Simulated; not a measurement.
# Where V_O (site 1) puts its levels in the gap of ZrO2 (P2_1/c)

Wanted: the transition levels of a vacancy in ZrO2 (P2_1/c), from a cell of 96 host atoms with 1 O taken out.

Program: an electronic-structure code. Level of theory: place-levels on r2SCAN runs: charge-transition levels and formation energies with image-charge correction and potential alignment at the atomic sites; PAW set soft_1. Results are calculated unless marked as measured.

**1. The starting structure**

The cell holds 95 atoms: 32 Zr and 63 O. Cell: a = 10.304 Å, b = 10.454 Å, c = 10.658 Å, α = 90.0°, β = 99.4°, γ = 90.0°. It derives from ZrO2 (space group P2_1/c). Nearest the centre at fractional (0.465, 0.417, 0.578): Zr14 at 2.05 Å, Zr87 at 2.07 Å, Zr1 at 2.16 Å, O10 at 2.55 Å, O76 at 2.58 Å, O11 at 2.80 Å, O23 at 2.80 Å, O65 at 2.85 Å.

Screening for the image-charge correction: ε∞ = principal values (4.99, 5.46, 5.48), ε0 = principal values (17.55, 22.75, 24.92), computed on the host (DFPT, PBEsol, on the r2SCAN cell), and a cell off the functional's own equilibrium shifts the ionic part.

The cell's shortest repeat is 10.3 Å.

**2. The runs of each charge state**

Levels follow from differences of total energies between charge states, each relaxed by itself.

Each atom starts 0.05 Å or so off its site in a random direction. Forces are taken at one point at (¼, ¼, ¼). The cell holds 1 electron more than the neutral one, with a uniform background that keeps it neutral on the whole. The electron count is odd, so at least one spin is unpaired; this run locks the moment at 1 μB.

The sampling was tested on the host first: at the k-points planned (1x1x1 shifted 0.25 0.25 0.25) its energy lies 0.000 eV an atom from the dense-mesh value, under the bound of 0.02 eV set for this test; that bounds the host's error, not the defect's.

One state's input; the others differ in charge, spin, start and seed, and in occupations where the table says so.

The input, qm1_M1.relax/input.yaml:

```yaml
crystal:
  lattice:
    - [5.15224356, 0.0, 0.00176417]
    - [0.0, 5.22701853, 0.0]
    - [-0.87177064, 0.0, 5.25741753]
  atoms:
    - { symbol: Zr, position: [0.7238563, 0.95788826, 0.79024022] }
    - { symbol: Zr, position: [0.7238563, 0.54211174, 0.29024022] }
    - { symbol: Zr, position: [0.2761437, 0.45788826, 0.70975978] }
    - { symbol: Zr, position: [0.2761437, 0.04211174, 0.20975978] }
    - { symbol: O, position: [0.06920479, 0.16631108, 0.84402479] }
    - { symbol: O, position: [0.06920479, 0.33368892, 0.34402479] }
    - { symbol: O, position: [0.55039684, 0.25737204, 0.0220931] }
    - { symbol: O, position: [0.44960316, 0.75737204, 0.4779069] }
    - { symbol: O, position: [0.55039684, 0.24262796, 0.5220931] }
    - { symbol: O, position: [0.44960316, 0.74262796, 0.9779069] }
    - { symbol: O, position: [0.93079521, 0.66631108, 0.65597521] }
    - { symbol: O, position: [0.93079521, 0.83368892, 0.15597521] }
  supercell: [2, 2, 2]
  defects: [{ vacancy: 23 }]
total_charge: -1
basis:
  ecutwfc: 500
  xc_grid: 2
hamiltonian:
  xc: r2scan
  pseudopotentials: { kind: paw, paw: { folder: soft_1 } }
kpoints:
  mp_grid: { grid: [1, 1, 1], shift: [0.25, 0.25, 0.25] }
magnetization:
  spin_polarized: true
  initial_magnetization: 1
  spin_locking: { lock_magnetization: hard }
scf:
  occupations: { method: fixed }
  max_iter: 60
output:
  forces: true
  charged_corrections:
    epsilon: [[5.41, 0.0, 0.17], [0.0, 5.46, 0.0], [0.17, 0.0, 5.06]]
    static_epsilon: [[24.57, 0.0, 1.56], [0.0, 22.75, 0.0], [1.56, 0.0, 17.9]]
relax:
  f_tol: 0.02
  max_steps: 80
  random_displacement: { amplitude: 0.05, seed: 5255 }
checkpoint:
  write: "../qm1_M1.relax.run"
  compress: false
  write_wavefunctions: true
  write_every: 100000
```

The run is started by

```
dft run input.yaml --threads 8 --pin off --max-ram 15073MiB --backend cpu --events-out ev --progress --plain --runs-dir out
```

The relaxed structure is kept and the sampling changed to a 2×2×2 shifted mesh.

The run of this state that the levels use, under r2SCAN:

The input, qm1_M1.point/input.yaml:

```yaml
crystal:
  checkpoint: "../qm1_M1.relax.run"
  host: checkpoint
total_charge: -1
basis:
  ecutwfc: 500
  xc_grid: 2
hamiltonian:
  xc: r2scan
  pseudopotentials: { kind: paw, paw: { folder: soft_1 } }
kpoints:
  mp_grid: { grid: [2, 2, 2], shift: [0.5, 0.5, 0.5] }
magnetization:
  spin_polarized: true
  initial_magnetization: 1
  spin_locking: { lock_magnetization: hard }
scf:
  occupations: { method: fermi_dirac, width: 0.01 }
  max_iter: 60
output:
  forces: true
  eigenvalues: true
  charged_corrections:
    epsilon: [[5.41, 0.0, 0.17], [0.0, 5.46, 0.0], [0.17, 0.0, 5.06]]
    static_epsilon: [[24.57, 0.0, 1.56], [0.0, 22.75, 0.0], [1.56, 0.0, 17.9]]
    defect_position: [0.465398, 0.416844, 0.577988]
  eigenstates: { localisation: true }
  populations: true
  efg: {}
  band_densities: [{ bands: [v1, v1] }, { bands: [c1, c1] }]
  write_density: true
  write_potential: true
  volumetric_format: npy
checkpoint:
  read: "../qm1_M1.relax.run"
  write: "../qm1_M1.point.run"
  compress: false
  write_wavefunctions: false
  write_every: 100000
```

Relaxations under r2SCAN at one point at (¼, ¼, ¼); times on 8 threads of Arm Neoverse V1, shared host:

```
charge  moment (μB)  occupations    outcome  steps  largest displacement against the far atoms (Å)     time
    −1            1        fixed  converged     13                                            0.11   18 min
     0            0        fixed  converged      7                                            0.12    4 min
    +1            1        fixed  converged      6                                            0.19  7.8 min
    +2            0        fixed  converged      5                                            0.38  3.2 min
```

Single points under r2SCAN at a 2×2×2 shifted mesh; times on 8 threads of Arm Neoverse V1, shared host:

```
charge  moment (μB)  occupations    outcome     time
    −1            1  fermi-dirac  converged  8.3 min
     0            0  fermi-dirac  converged    3 min
    +1            1  fermi-dirac  converged    6 min
    +2            0  fermi-dirac  converged    3 min
```

Distances (Å) from the ideal centre to the nearest atoms after relaxation with r2SCAN:

```
charge  moment (μB)       1.       2.       3.       4.      5.      6.
    −1            1  Zr 1.95  Zr 2.04  Zr 2.16   O 2.53  O 2.53  O 2.77
     0            0  Zr 2.01  Zr 2.05  Zr 2.18   O 2.48  O 2.54  O 2.70
    +1            1  Zr 2.16  Zr 2.16  Zr 2.23   O 2.37  O 2.51  O 2.65
    +2            0   O 2.19  Zr 2.28  Zr 2.29  Zr 2.33  O 2.41  O 2.52
```

**3. place-levels, r2SCAN**

A charged cell interacts with its images and the background, and its potential has another zero than the host's. place-levels removes the first by a point-charge model, screened by the static dielectric constant since the ions have relaxed around the charge, and the second by comparing potentials at atoms far from the defect.

The host is a run of the defect-free crystal in the same cutoffs, grids and k-points, so that basis and sampling errors cancel in part in the differences. The host is run in a cell of 12 atoms on a matching mesh. Its band edges are searched through the zone by a band path, so the gap is smaller than, or equal to, that on the mesh. Chemical potentials are energies per atom of O (O2 molecule), run with the same functional and cutoff.

The input, levels.point.yaml:

```yaml
host:
  run: host.point.run
states: [qm1_M1.point.run, q0.point.run, qp1_M1.point.run, qp2.point.run]
geometry_from:
  qm1_M1.point.run: qm1_M1.relax.run
  q0.point.run: q0.relax.run
  qp1_M1.point.run: qp1_M1.relax.run
  qp2.point.run: qp2.relax.run
  host.point.run: host.relax.run
chemical_potentials:
  O:
    energy: -565.989614
    dataset: <sha256 of the dataset>
epsilon:
  - [5.41, 0.0, 0.17]
  - [0.0, 5.46, 0.0]
  - [0.17, 0.0, 5.06]
static_epsilon:
  - [24.57, 0.0, 1.56]
  - [0.0, 22.75, 0.0]
  - [1.56, 0.0, 17.9]
vertical:
  - { from: qm1_M1.point.run, to: qm1_M1.point_neutral.run }
  - { from: qp1_M1.point.run, to: qp1_M1.point_neutral.run }
  - { from: qp2.point.run, to: qp2.point_neutral.run }
```

The run is started by

```
dft place-levels levels.point.yaml -- --threads 8 --pin off --max-ram 15073MiB
```

Numbers of over 12 decimals in the logs are rounded to 6 here.

The program printed:

```text
[... repeated set-up lines and file paths are left out, and long positions are rounded to six places ...]
(+2/+1) 2.871 eV above the valence edge, 1.288 eV under the conduction edge
(+1/0) 3.401 eV above the valence edge, 0.758 eV under the conduction edge
(0/-1) 4.220 eV above the valence edge, in the conduction band
formation energy of charge +2: +0.269 eV with the Fermi level at the valence edge
formation energy of charge +1: +3.140 eV with the Fermi level at the valence edge
formation energy of charge 0: +6.540 eV with the Fermi level at the valence edge
formation energy of charge -1: +10.761 eV with the Fermi level at the valence edge
vertical -1 to 0: no energy, since no alignment is typed
  the change from vertical[0].from (qm1_M1.point.run) to vertical[0].to (qm1_M1.point_neutral.run): by its potential at epsilon [[5.41, 0, 0.17], [0, 5.46, 0], [0.17, 0, 5.06]] it stands at 0.357 0.382 0.630, with an rms radius of about 2.6 Å (1.6 1.5 1.3 Å [...]
vertical +1 to 0: no energy, since no alignment is typed
  the change from vertical[1].from (qp1_M1.point.run) to vertical[1].to (qp1_M1.point_neutral.run): by its potential at epsilon [[5.41, 0, 0.17], [0, 5.46, 0], [0.17, 0, 5.06]] it stands at 0.454 0.436 0.566, with an rms radius of about 2.3 Å (1.3 1.4 1.3 Å [...]
vertical +2 to 0: no energy, since no alignment is typed
  the change from vertical[2].from (qp2.point.run) to vertical[2].to (qp2.point_neutral.run): by its potential at epsilon [[5.41, 0, 0.17], [0, 5.46, 0], [0.17, 0, 5.06]] it stands at 0.470 0.441 0.568, with an rms radius of about 4.2 Å (2.4 2.5 2.3 Å across [...]
  edges by r2scan, gap 4.159 eV; the host is sampled to repeats of 27.12 Å
  the defect's cells are sampled to repeats of 27.12 Å, like sampling
  charge +2: -170278.0570 eV with its correction of +0.186 eV, at epsilon [[24.57, 0, 1.56], [0, 22.75, 0], [1.56, 0, 17.9]], aligned at sites: -0.0877 eV, mean over 49 atomic sites at or beyond 5.15 Å from the defect at [0.4654, 0.4168, 0.5780], with [...]
  charge +1: -170265.1619 eV with its correction of +0.009 eV, at epsilon [[24.57, 0, 1.56], [0, 22.75, 0], [1.56, 0, 17.9]], aligned at sites: -0.0817 eV, mean over 49 atomic sites at or beyond 5.15 Å from the defect at [0.4654, 0.4168, 0.5780], with [...]
  charge 0: +0.000 eV for its dipole among its images, +0.000 omitted
  charge -1: -170237.4919 eV with its correction of +0.130 eV, at epsilon [[24.57, 0, 1.56], [0, 22.75, 0], [1.56, 0, 17.9]], aligned at sites: -0.0395 eV, mean over 49 atomic sites at or beyond 5.15 Å from the defect at [0.4654, 0.4168, 0.5780], with [...]
  of states[3] (qp2.point.run): it parts from the run at its places by a charge that spreads by about 2.4 Å along one vector (1.8 Å or more is wide), by its potential at epsilon [[5.41, 0, 0.17], [0, 5.46, 0], [0.17, 0, 5.06]], taken for that of held ions [...]
  of states[2] (qp1_M1.point.run): stability_check_not_made
  of states[0] (qm1_M1.point.run): stability_check_not_made
  of vertical[0].from (qm1_M1.point.run): stability_check_not_made
  of vertical[1].from (qp1_M1.point.run): stability_check_not_made
  of vertical[2].from (qp2.point.run): it parts from the run at its places by a charge that spreads by about 2.4 Å along one vector (1.8 Å or more is wide), by its potential at epsilon [[5.41, 0, 0.17], [0, 5.46, 0], [0.17, 0, 5.06]], taken for that of held [...]
  vertical[2].to (qp2.point_neutral.run): levels filled in part (TS 0.007 eV): its energy is of no whole electron's
```

Run time: 0.57 s. Hardware: 8 threads of Arm Neoverse V1, shared host.

Levels between the charges placed, in eV above the valence top:

```
        gap (eV)  (+2/+1)  (+1/0)  (0/−1)
r2SCAN      4.16     2.87    3.40    4.22
```

Corrections by state:

```
charge  moment (μB)  image terms and alignment (eV)  band filling (eV)                                  ε used  over the lowest of its charge, as the program ranks them, band filling apart (eV)
    +2          0.0                           0.186                  -  principal values (17.55, 22.75, 24.92)                                                                              0.000
    +1          1.0                           0.009                  -  principal values (17.55, 22.75, 24.92)                                                                              0.000
     0          0.0                           0.000                  -                                       -                                                                              0.000
    −1          1.0                           0.130                  -  principal values (17.55, 22.75, 24.92)                                                                              0.000
```

The charged structures listed were also run neutral, and place-levels reads from each pair, by the potential or the spins, how wide the charge is by which they differ; that can be the carrier of either run.

```
charge  rms radius (Å)  spread where it is widest against the cell (Å)  wide from (Å)  reading
    +2             4.2                                            2.44           1.76     wide
    +1             2.3                                            1.39           1.81   narrow
    −1             2.6                                            1.56           1.76   narrow
```

The neutral runs of these pairs need not share the spin of the lowest neutral state, and very wide values only mean spread over the cell.

From the program's caveats on the states, each cut to its opening words:

- charge +2: it parts from the run at its places by a charge that spreads by about 2.4 Å along one vector (1.8 Å or more is wide), by its potential at epsilon [[5.41, 0, [...]
- charge +1 (1 μB), −1 (1 μB): flagged: stability check not made

The host's formation energy from the elements is -3.743 eV per atom; it sets how far the chemical potentials can move.

Limit set by the element alone; other compounds of these elements are not counted. Chemical potentials from the elements' reference states: O 0.00 eV, Zr -11.23 eV. Formation energies (O-rich), with the Fermi level at the valence top and at the conduction bottom (gap 4.16 eV):

```
charge  at valence top (eV)  at conduction bottom (eV)  correction included (eV)
    +2                 0.27                       8.59                      0.19
    +1                 3.14                       7.30                      0.01
     0                 6.54                       6.54                      0.00
    −1                10.76                       6.60                      0.13
```

Fermi level (eV), lowest formation energy (eV) and a bar:
```
     0.00       0.27 
     0.38       1.02 ####
     0.76       1.78 #######
     1.13       2.54 ###########
     1.51       3.29 ##############
     1.89       4.05 ##################
     2.27       4.81 ######################
     2.65       5.56 #########################
     3.03       6.17 ############################
     3.40       6.54 ##############################
     3.78       6.54 ##############################
     4.16       6.54 ##############################
```

Limit set by the element alone; other compounds of these elements are not counted. Chemical potentials from the elements' reference states: Zr 0.00 eV, O -5.61 eV. Formation energy by charge state (Zr-rich; gap 4.16 eV):

```
charge  at valence top (eV)  at conduction bottom (eV)  correction included (eV)
    +2                -5.34                       2.97                      0.19
    +1                -2.47                       1.68                      0.01
     0                 0.93                       0.93                      0.00
    −1                 5.15                       0.99                      0.13
```

Fermi level (eV), lowest formation energy (eV) and a bar from the least value:
```
     0.00      -5.34 
     0.38      -4.59 ####
     0.76      -3.83 #######
     1.13      -3.08 ###########
     1.51      -2.32 ##############
     1.89      -1.57 ##################
     2.27      -0.80 ######################
     2.65      -0.05 #########################
     3.03       0.55 ############################
     3.40       0.93 ##############################
     3.78       0.93 ##############################
     4.16       0.93 ##############################
```

**4. Effect of the sampling**

The relaxations' own energies give the levels at their sampling, for comparison.

The input, levels.relax_mesh.yaml:

```yaml
host:
  run: host.relax.run
states: [qm1_M1.relax.run, q0.relax.run, qp1_M1.relax.run, qp2.relax.run]
chemical_potentials:
  O:
    energy: -565.989614
    dataset: <sha256 of the dataset>
```

The run is started by

```
dft place-levels levels.relax_mesh.yaml -- --threads 8 --pin off --max-ram 15073MiB
```

The program printed:

```text
(+2/+1) 2.870 eV above the valence edge, 1.289 eV under the conduction edge
(+1/0) 3.400 eV above the valence edge, 0.758 eV under the conduction edge
(0/-1) 4.218 eV above the valence edge, in the conduction band
formation energy of charge +2: +0.271 eV with the Fermi level at the valence edge
formation energy of charge +1: +3.141 eV with the Fermi level at the valence edge
formation energy of charge 0: +6.541 eV with the Fermi level at the valence edge
formation energy of charge -1: +10.759 eV with the Fermi level at the valence edge
  edges by r2scan, gap 4.159 eV; the host is sampled to repeats of 14.68 Å
[... the lines on each state left out ...]
```

Elapsed: 0.17 s, on 8 threads.

Levels between neighbouring charges, in eV above the valence top:

```
                        gap (eV)  (+2/+1)  (+1/0)  (0/−1)
one point at (¼, ¼, ¼)      4.16     2.87    3.40    4.22
  a 2×2×2 shifted mesh      4.16     2.87    3.40    4.22
```

Going from one point at (¼, ¼, ¼) to a 2×2×2 shifted mesh moves the levels that carry no band-filling term by up to 0.00 eV and formation energies against the elements by up to 0.00 eV.

**5. What came out**

- gap of the host: 4.16 eV (r2SCAN)
- level (plus 2/plus 1): 2.87 eV above the valence top
- level (plus 1/0): 3.40 eV above the valence top
- level (0/minus 1): 4.22 eV above the valence top, past the conduction bottom
- lowest of the charges placed, just above the valence top (0.02 eV): +2
- lowest of the charges placed, just below the conduction bottom (0.02 eV): 0
- lowest formation energy at mid-gap of the charges run, O-rich: 4.43 eV
- lowest formation energy at mid-gap of the charges run, Zr-rich: -1.19 eV

Of the charges placed (−1, 0, +1 and +2), the lowest changes at 2.87 eV (+2/+1) and 3.40 eV (+1/0) above the valence top, in a gap of 4.16 eV. (0/−1) lies 0.06 eV from a band edge, less than the doubt on such levels. Charges above +2 were not placed, so these runs say nothing of levels that involve them. States placed: +2 at 0 μB; +1 at 1 μB; 0 at 0 μB; −1 at 1 μB. Other spin states or structures, where not listed, weren't placed. Going from one point at (¼, ¼, ¼) to a 2×2×2 shifted mesh moves the levels that carry no band-filling term by up to 0.00 eV and formation energies against the elements by up to 0.00 eV. What this leaves open: r2SCAN makes the gap too small and tends to spread out bound carriers; where a gas molecule sets a chemical potential or the host's formation energy, its binding is uncorrected.

[Logs are printed without paths, hosts, clocks, repeated set-up lines and the standing remarks that a program may print on its own settings, such as how far it seeks lower states.]

[Hosts, paths, dates, database ids (printed as entryN), source tags and the programs' standing remarks are cut or masked in the printed files.]

[Where a table of states has a column of steps, it counts the stored structures, which are thinned; the runs took as many ionic steps or more.]

[A defect's name tells the site on which it was built; relaxed atoms can leave that site.]

[For some hosts the program warned that the k-mesh of the response run may be too coarse for force constants and the static dielectric constant; such warnings are not shown here.]
